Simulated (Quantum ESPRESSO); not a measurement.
# CeAg: magnetism against volume

Wanted: the trend of the moments of CeAg with volume.

Calculated with Quantum ESPRESSO 7.5; PBE; plane waves with SSSP 1.3 efficiency PBE potentials, no spin-orbit coupling.

**1. The structure**

Symmetry: Pm-3m, No. 221, cubic system. The conventional cell has a = 3.780 Å, b = 3.780 Å, c = 3.780 Å, α = 90.00°, β = 90.00°, γ = 90.00°. Ce has 8 Ag at 3.27 Å nearest. Nearest to Ag lie 8 Ce at 3.27 Å. Farther neighbours are not listed.

The cell comes from the Crystallography Open Database.

The settings of this session are cheaper than careful work needs (see the inputs), so it shows what such settings give, not the properties of the crystal.

**2. Volume 0.8, ferro +**

All lengths scale alike; the factor is that of the volume. Atoms keep their fractional places. Seeded atoms are those given a starting moment.

Input file pw.in:

```
&CONTROL
  calculation = 'scf'
  prefix = 'pwscf'
  outdir = './tmp'
  pseudo_dir = './pseudo'
  disk_io = 'nowf'
  tprnfor = .true.
  tstress = .true.
/
&SYSTEM
  ibrav = 0
  celldm(1) = 8
  nat = 2
  ntyp = 2
  ecutwfc = 60
  ecutrho = 400
  nbnd = 23
  occupations = 'smearing'
  smearing = 'fd'
  degauss = 0.00734986
  nspin = 2
  starting_magnetization(1) = 0.0833
  starting_magnetization(2) = 0
/
&ELECTRONS
  conv_thr = 4d-09
  electron_maxstep = 150
  mixing_beta = 0.3
/
ATOMIC_SPECIES
Ce    140.1160 Ce.paw.z_12.atompaw.wentzcovitch.v1.2.upf
Ag    107.8682 Ag_ONCV_PBE-1.0.oncvpsp.upf
CELL_PARAMETERS alat
   0.8288908436321    0.0000000000000    0.0000000000000
   0.0000000000000    0.8288908436321    0.0000000000000
   0.0000000000000    0.0000000000000    0.8288908436321
ATOMIC_POSITIONS crystal
Ce      0.5000000000    0.5000000000    0.5000000000
Ag      0.0000000000    0.0000000000    0.0000000000
K_POINTS automatic
4 4 4 0 0 0
```

Run with:

```console
> OMP_NUM_THREADS=1 mpirun -n 2 pw.x -nk 2 -in pw.in > pw.out
```

Log:

```text
Program PWSCF v.7.5 starts

     file Ce.paw.z_12.atompaw.wentzcovitch.v1.2.upf: wavefunction(s)  6S 0P 5D 0D 4F 0F renormalized
     Message from routine setup:
     using ibrav=0 with symmetry is DISCOURAGED, use correct ibrav instead

     K-points division:     npool     =       2
     Subspace diagonalization in iterative solution of the eigenvalue problem:

     bravais-lattice index     =            0
     lattice parameter (alat)  =       8.0000  a.u.
     unit-cell volume          =     291.5829 (a.u.)^3
     number of atoms/cell      =            2
     number of atomic types    =            2
     number of electrons       =        31.00
     number of Kohn-Sham states=           23
     kinetic-energy cutoff     =      60.0000  Ry
     charge density cutoff     =     400.0000  Ry
     scf convergence threshold =      4.0E-09
     mixing beta               =       0.3000
     number of iterations used =            8  plain     mixing
     Exchange-correlation= PBE
                           (   1   4   3   4   0   0   0)

     celldm(1)=   8.000000  celldm(2)=   0.000000  celldm(3)=   0.000000
     celldm(4)=   0.000000  celldm(5)=   0.000000  celldm(6)=   0.000000

     crystal axes: (cart. coord. in units of alat)
               a(1) = (   0.828891   0.000000   0.000000 )
               a(2) = (   0.000000   0.828891   0.000000 )
               a(3) = (   0.000000   0.000000   0.828891 )

     reciprocal axes: (cart. coord. in units 2 pi/alat)
               b(1) = (  1.206431  0.000000  0.000000 )
               b(2) = (  0.000000  1.206431  0.000000 )
               b(3) = (  0.000000  0.000000  1.206431 )

     PseudoPot. # 1 for Ce read from file:
     Ce.paw.z_12.atompaw.wentzcovitch.v1.2.upf
     Pseudo is Projector augmented-wave + core cor, Zval = 12.0

     PseudoPot. # 2 for Ag read from file:
     Ag_ONCV_PBE-1.0.oncvpsp.upf
     Pseudo is Norm-conserving, Zval = 19.0

     atomic species   valence    mass     pseudopotential
     Ce               12.00   140.11600     Ce( 1.00)
     Ag               19.00   107.86820     Ag( 1.00)

     Starting magnetic structure
     atomic species   magnetization
     Ce              0.083
     Ag              0.000

     48 Sym. Ops., with inversion, found

   Cartesian axes

     site n.     atom                  positions (alat units)
         1        Ce     tau(   1) = (   0.4144454   0.4144454   0.4144454  )
         2        Ag     tau(   2) = (   0.0000000   0.0000000   0.0000000  )

     number of k points=    10  Fermi-Dirac smearing, width (Ry)=  0.0073
                       cart. coord. in units 2pi/alat
        k(    1) = (   0.0000000   0.0000000   0.0000000), wk =   0.0156250
        k(    2) = (   0.0000000   0.0000000   0.3016079), wk =   0.0937500
        k(    3) = (   0.0000000   0.0000000  -0.6032157), wk =   0.0468750
        k(    4) = (   0.0000000   0.3016079   0.3016079), wk =   0.1875000
        k(    5) = (   0.0000000   0.3016079  -0.6032157), wk =   0.1875000
        [... 5 further k-points ...]

     Dense  grid:    39223 G-vectors     FFT dimensions: (  45,  45,  45)

     Smooth grid:    18325 G-vectors     FFT dimensions: (  36,  36,  36)

     Generating pointlists ...
     new r_m :   0.2961 (alat units)  2.3689 (a.u.) for type    1
     new r_m :   0.2961 (alat units)  2.3689 (a.u.) for type    2

     Initial potential from superposition of free atoms

     starting charge      30.9927, renormalised to      31.0000
     Starting wfcs are   42 randomized atomic wfcs
     Checking if some PAW data can be deallocated...

     Self-consistent Calculation

     iteration #  1     ecut=    60.00 Ry     beta= 0.30
     Davidson diagonalization with overlap
     ethr =  1.00E-02,  avg # of iterations =  1.8

     Threshold (ethr) on eigenvalues was too large:
     Diagonalizing with lowered threshold

     Davidson diagonalization with overlap
     ethr =  1.13E-04,  avg # of iterations =  5.3

     total energy              =    -769.35536849 Ry
     estimated scf accuracy    <       0.05479707 Ry

     total magnetization       =     0.84 Bohr mag/cell
     absolute magnetization    =     0.85 Bohr mag/cell

     iteration #  2     ecut=    60.00 Ry     beta= 0.30
     Davidson diagonalization with overlap
     ethr =  1.77E-04,  avg # of iterations =  3.8

     total energy              =    -769.34276027 Ry
     estimated scf accuracy    <       0.16769532 Ry

     total magnetization       =     1.41 Bohr mag/cell
     absolute magnetization    =     1.42 Bohr mag/cell

     [... further iterations left out ...]

     iteration # 15     ecut=    60.00 Ry     beta= 0.30
     Davidson diagonalization with overlap
     ethr =  7.81E-11,  avg # of iterations =  1.2

     negative rho (up, down):  0.000E+00 1.608E-04

     total energy              =    -769.36191640 Ry
     estimated scf accuracy    <       0.00000001 Ry

     total magnetization       =     0.87 Bohr mag/cell
     absolute magnetization    =     0.87 Bohr mag/cell

     iteration # 16     ecut=    60.00 Ry     beta= 0.30
     Davidson diagonalization with overlap
     ethr =  3.23E-11,  avg # of iterations =  3.0

     negative rho (up, down):  0.000E+00 1.609E-04

     Magnetic moment per site  (integrated on atomic sphere of radius R)
     atom   1 (R=0.296)  charge=  9.3726  magn=  0.7365
     atom   2 (R=0.296)  charge= 18.2019  magn=  0.0166

     End of self-consistent calculation

     [... lines left out ...]
     the Fermi energy is    17.4204 ev

!    total energy              =    -769.36191640 Ry
     estimated scf accuracy    <          9.1E-10 Ry
     smearing contrib. (-TS)   =      -0.01522973 Ry
     internal energy E=F+TS    =    -769.34668667 Ry

     The total energy is F=E-TS. E is the sum of the following terms:
     one-electron contribution =    -141.11644462 Ry
     hartree contribution      =      88.86667256 Ry
     xc contribution           =     -41.00234118 Ry
     ewald contribution        =    -271.22359405 Ry
     one-center paw contrib.   =    -404.87097940 Ry

     total magnetization       =     0.87 Bohr mag/cell
     absolute magnetization    =     0.87 Bohr mag/cell

     convergence has been achieved in  16 iterations

     negative rho (up, down):  0.000E+00 1.609E-04

     Forces acting on atoms (cartesian axes, Ry/au):

     atom    1 type  1   force =     0.00000000    0.00000000    0.00000000
     atom    2 type  2   force =     0.00000000    0.00000000    0.00000000

     Total force =     0.000000     Total SCF correction =     0.000000

     Computing stress (Cartesian axis) and pressure

     negative rho (up, down):  0.000E+00 1.609E-04
          total   stress  (Ry/bohr**3)                   (kbar)     P=      152.67
   0.00103786   0.00000000   0.00000000          152.67        0.00        0.00
   0.00000000   0.00103786   0.00000000            0.00      152.67        0.00
   0.00000000   0.00000000   0.00103786            0.00        0.00      152.67

=------------------------------------------------------------------------------=
   JOB DONE.
=------------------------------------------------------------------------------=
```

The job ended after 40 s (2 MPI ranks of Arm Neoverse V2, shared host; peak memory 0.5 GiB).

Spin moment in the atom's sphere by atom:

```tsv
atom	spin moment in the atom's sphere (μB)
Ce1	0.737
Ag2	0.017
```

Read from the output:

| Property | Result |
| --- | --- |
| smearing term TS | 0.2072 eV |
| pressure | 15.27 GPa |
| magnetization | 0.865 μB |
| absolute magnetization | 0.869 μB |
| final state | ferromagnetic |

**3. Volume 0.8, antiferro q=(0,0,1/2) +-**

The wavevector q is in fractions of the reciprocal vectors of the crystal's primitive cell, as the cells of these inputs are built from it; moments change sign between cells as cos(2π q·R).

Input file pw.in:

```
&CONTROL
  calculation = 'scf'
  prefix = 'pwscf'
  outdir = './tmp'
  pseudo_dir = './pseudo'
  disk_io = 'nowf'
  tprnfor = .true.
  tstress = .true.
/
&SYSTEM
  ibrav = 0
  celldm(1) = 8
  nat = 4
  ntyp = 3
  ecutwfc = 60
  ecutrho = 400
  nbnd = 41
  occupations = 'smearing'
  smearing = 'fd'
  degauss = 0.00734986
  nspin = 2
  starting_magnetization(1) = 0.0833
  starting_magnetization(2) = -0.0833
  starting_magnetization(3) = 0
/
&ELECTRONS
  conv_thr = 8d-09
  electron_maxstep = 150
  mixing_beta = 0.3
/
ATOMIC_SPECIES
Ce1   140.1160 Ce.paw.z_12.atompaw.wentzcovitch.v1.2.upf
Ce2   140.1160 Ce.paw.z_12.atompaw.wentzcovitch.v1.2.upf
Ag    107.8682 Ag_ONCV_PBE-1.0.oncvpsp.upf
CELL_PARAMETERS alat
   0.8288908436321    0.0000000000000    0.0000000000000
   0.0000000000000    0.8288908436321    0.0000000000000
   0.0000000000000    0.0000000000000    1.6577816872641
ATOMIC_POSITIONS crystal
Ce1     0.5000000000    0.5000000000    0.2500000000
Ce2     0.5000000000    0.5000000000    0.7500000000
Ag      0.0000000000    0.0000000000    0.0000000000
Ag      0.0000000000    0.0000000000    0.5000000000
K_POINTS automatic
4 4 2 0 0 0
```

Log:

```text
     [... lines left out ...]
Program PWSCF v.7.5 starts
     [... lines left out ...]
     number of atoms/cell      =            4
     [... lines left out ...]
     number of electrons       =        62.00
     number of Kohn-Sham states=           41
     kinetic-energy cutoff     =      60.0000  Ry
     charge density cutoff     =     400.0000  Ry
     scf convergence threshold =      8.0E-09
     [... lines left out ...]
     16 Sym. Ops., with inversion, found ( 8 have fractional translation)
     [... lines left out ...]
     number of k points=    12  Fermi-Dirac smearing, width (Ry)=  0.0073
     [... lines left out ...]
     iteration # 36     ecut=    60.00 Ry     beta= 0.30
     [... lines left out ...]
     Magnetic moment per site  (integrated on atomic sphere of radius R)
     atom   1 (R=0.296)  charge=  9.3717  magn=  0.6707
     atom   2 (R=0.296)  charge=  9.3718  magn= -0.6710
     atom   3 (R=0.296)  charge= 18.2019  magn= -0.0000
     atom   4 (R=0.296)  charge= 18.2019  magn= -0.0000
     [... lines left out ...]
     the Fermi energy is    17.4225 ev
!    total energy              =   -1538.72303163 Ry
     estimated scf accuracy    <          5.8E-09 Ry
     smearing contrib. (-TS)   =      -0.03118294 Ry
     [... lines left out ...]
     total magnetization       =    -0.00 Bohr mag/cell
     absolute magnetization    =     1.54 Bohr mag/cell
     convergence has been achieved in  36 iterations
     [... lines left out ...]
     Total force =     0.000010     Total SCF correction =     0.000280
     [... lines left out ...]
          total   stress  (Ry/bohr**3)                   (kbar)     P=      152.03
     [... lines left out ...]
```

Wall time 4.8 min (2 MPI ranks); peak memory 0.99 GiB.

Spin moment in the atom's sphere by atom:

```tsv
atom	spin moment in the atom's sphere (μB)
Ce1	0.671
Ce2	-0.671
Ag3	0.000
Ag4	0.000
```

Numbers from this step:

```
smearing term TS       : 0.4243 eV
pressure               : 15.20 GPa
magnetization          : 0 μB
absolute magnetization : 1.542 μB
final state            : antiferromagnetic
```

**4. Volume 0.8, no spin polarisation**

Input file pw.in:

```
&CONTROL
  calculation = 'scf'
  prefix = 'pwscf'
  outdir = './tmp'
  pseudo_dir = './pseudo'
  disk_io = 'nowf'
  tprnfor = .true.
  tstress = .true.
/
&SYSTEM
  ibrav = 0
  celldm(1) = 8
  nat = 2
  ntyp = 2
  ecutwfc = 60
  ecutrho = 400
  nbnd = 23
  occupations = 'smearing'
  smearing = 'fd'
  degauss = 0.00734986
/
&ELECTRONS
  conv_thr = 4d-09
  electron_maxstep = 150
  mixing_beta = 0.3
/
ATOMIC_SPECIES
Ce    140.1160 Ce.paw.z_12.atompaw.wentzcovitch.v1.2.upf
Ag    107.8682 Ag_ONCV_PBE-1.0.oncvpsp.upf
CELL_PARAMETERS alat
   0.8288908436321    0.0000000000000    0.0000000000000
   0.0000000000000    0.8288908436321    0.0000000000000
   0.0000000000000    0.0000000000000    0.8288908436321
ATOMIC_POSITIONS crystal
Ce      0.5000000000    0.5000000000    0.5000000000
Ag      0.0000000000    0.0000000000    0.0000000000
K_POINTS automatic
4 4 4 0 0 0
```

Log:

```text
     [... lines left out ...]
Program PWSCF v.7.5 starts
     [... lines left out ...]
     number of atoms/cell      =            2
     [... lines left out ...]
     number of electrons       =        31.00
     number of Kohn-Sham states=           23
     kinetic-energy cutoff     =      60.0000  Ry
     charge density cutoff     =     400.0000  Ry
     scf convergence threshold =      4.0E-09
     [... lines left out ...]
     48 Sym. Ops., with inversion, found
     [... lines left out ...]
     number of k points=    10  Fermi-Dirac smearing, width (Ry)=  0.0073
     [... lines left out ...]
     iteration # 14     ecut=    60.00 Ry     beta= 0.30
     [... lines left out ...]
     the Fermi energy is    17.4268 ev
!    total energy              =    -769.36064070 Ry
     estimated scf accuracy    <          3.5E-09 Ry
     smearing contrib. (-TS)   =      -0.01624757 Ry
     [... lines left out ...]
     convergence has been achieved in  14 iterations
     [... lines left out ...]
     Total force =     0.000000     Total SCF correction =     0.000000
     [... lines left out ...]
          total   stress  (Ry/bohr**3)                   (kbar)     P=      146.89
     [... lines left out ...]
```

Elapsed: 21 s, on 2 MPI ranks; peak memory 0.48 GiB; 42 s of CPU time.

This step gave:

- smearing term TS: 0.2211 eV
- pressure: 14.69 GPa
- final state: non-magnetic (no spin polarisation)

**5. Volume 1.1, no spin polarisation**

pw.in, as its differences from that of step 4:

```diff
@@ -30,5 +30,5 @@
 CELL_PARAMETERS alat
-   0.8288908436321    0.0000000000000    0.0000000000000
-   0.0000000000000    0.8288908436321    0.0000000000000
-   0.0000000000000    0.0000000000000    0.8288908436321
+   0.9217183667480    0.0000000000000    0.0000000000000
+   0.0000000000000    0.9217183667480    0.0000000000000
+   0.0000000000000    0.0000000000000    0.9217183667480
 ATOMIC_POSITIONS crystal
```

Log:

```text
     [... lines left out ...]
Program PWSCF v.7.5 starts
     [... lines left out ...]
     number of atoms/cell      =            2
     [... lines left out ...]
     number of electrons       =        31.00
     number of Kohn-Sham states=           23
     kinetic-energy cutoff     =      60.0000  Ry
     charge density cutoff     =     400.0000  Ry
     scf convergence threshold =      4.0E-09
     [... lines left out ...]
     48 Sym. Ops., with inversion, found
     [... lines left out ...]
     number of k points=    10  Fermi-Dirac smearing, width (Ry)=  0.0073
     [... lines left out ...]
     iteration # 14     ecut=    60.00 Ry     beta= 0.30
     [... lines left out ...]
[key lines of the parts left out:]
total energy              =    -769.37479078 Ry
```

It took 22 s on 2 MPI ranks; peak memory 0.63 GiB.

Residual by cycle:

cycle, log10 residual and a bar from the least value:
```
        1        0.8 ########################
        2        1.2 ############################
        3        0.9 ##########################
        4        1.3 ##############################
        5       -0.4 ############
        6        0.3 ####################
        8       -0.9 #######
        9       -1.6 
       10       -0.4 #############
       11       -0.9 #######
       12       -0.8 ########
       13       -1.6
```

The run was cut off at its time limit.

After 13 cycles the residual stands at 0.027.

**6. All points**

The runs not shown differ from these in the moved quantity alone.

States, by row:

```tsv
volume	ferro +	antiferro q=(0,0,1/2) +-	no spin polarisation
0.8	ferromagnetic	antiferromagnetic	non-magnetic
0.86	ferromagnetic	-	non-magnetic
0.92	ferromagnetic	-	non-magnetic
0.96	ferromagnetic	-	non-magnetic
1	ferromagnetic	-	non-magnetic
1.05	ferromagnetic	-	-
1.1	ferromagnetic	-	-
1.16	-	-	-
```

Table of largest site moment by volume:

```tsv
volume (factor)	ferro + (μB)	antiferro q=(0,0,1/2) +- (μB)
0.800	0.736	0.671
0.860	0.852	-
0.920	0.943	-
0.960	0.992	-
1.000	1.04	-
1.050	1.10	-
1.100	1.15	-
1.160	-	-
```

Table of energy less that of the parallel start by volume; values in meV a seeded atom:

```tsv
volume (factor)	antiferro q=(0,0,1/2) +-	no spin polarisation
0.800	5.45	17.4
0.860	-	29.6
0.920	-	42.4
0.960	-	50.4
1.000	-	58.1
1.050	-	-
1.100	-	-
1.160	-	-
```

The energy over the lowest by volume; values in meV an atom:

```tsv
volume (factor)	ferro +	antiferro q=(0,0,1/2) +-	no spin polarisation
0.800	184	187	193
0.860	67.7	-	82.6
0.920	12.2	-	33.3
0.960	0	-	25.2
1.000	3.04	-	32.1
1.050	23.4	-	-
1.100	57.7	-	-
1.160	-	-	-
```

**7. Summary of results**

```json
{"moment, parallel start": "0.736 to 1.15 μB", "states met from these starts": "antiferromagnetic and ferromagnetic"}
```

What this shows: The moment of the parallel start goes from 0.736 μB at 0.8 to 1.15 μB at 1.1. The net moment of the cell goes from 0.865 to 1.39 μB. The radius of the spheres follows the nearest distance, so part of the change of the site moments is the spheres'. The largest moment of the start antiferro q=(0,0,1/2) +- lies between 0.671 and 0.671 μB. Dashes mark runs that did not finish or were not started for lack of time. The start antiferro q=(0,0,1/2) +- lies over the parallel one at every finished point, by 5.45 meV a seeded atom. Open 4f shells have many stationary orbital fillings, so the state need not be the lowest, and spin-only moments miss the orbital part. Without a U the 4f states are treated as itinerant, which they seldom are. Energies are free energies at an electronic temperature of 1160 K, which lowers moments and differences where the moments are itinerant.

[Logs and program files are shortened in this print: banners, set-up blocks, solver, clock and traceback lines can be left out without a mark of their own.]

[Logs are printed without paths, hosts, clocks, repeated set-up lines and the standing remarks that a program may print on its own settings, such as how far it seeks lower states.]

[Hosts, paths, dates, database ids (printed as entryN), source tags and the programs' standing remarks are cut or masked in the printed files.]

[Where a cell is said to come from a database of computed structures, the database is the Materials Project.]
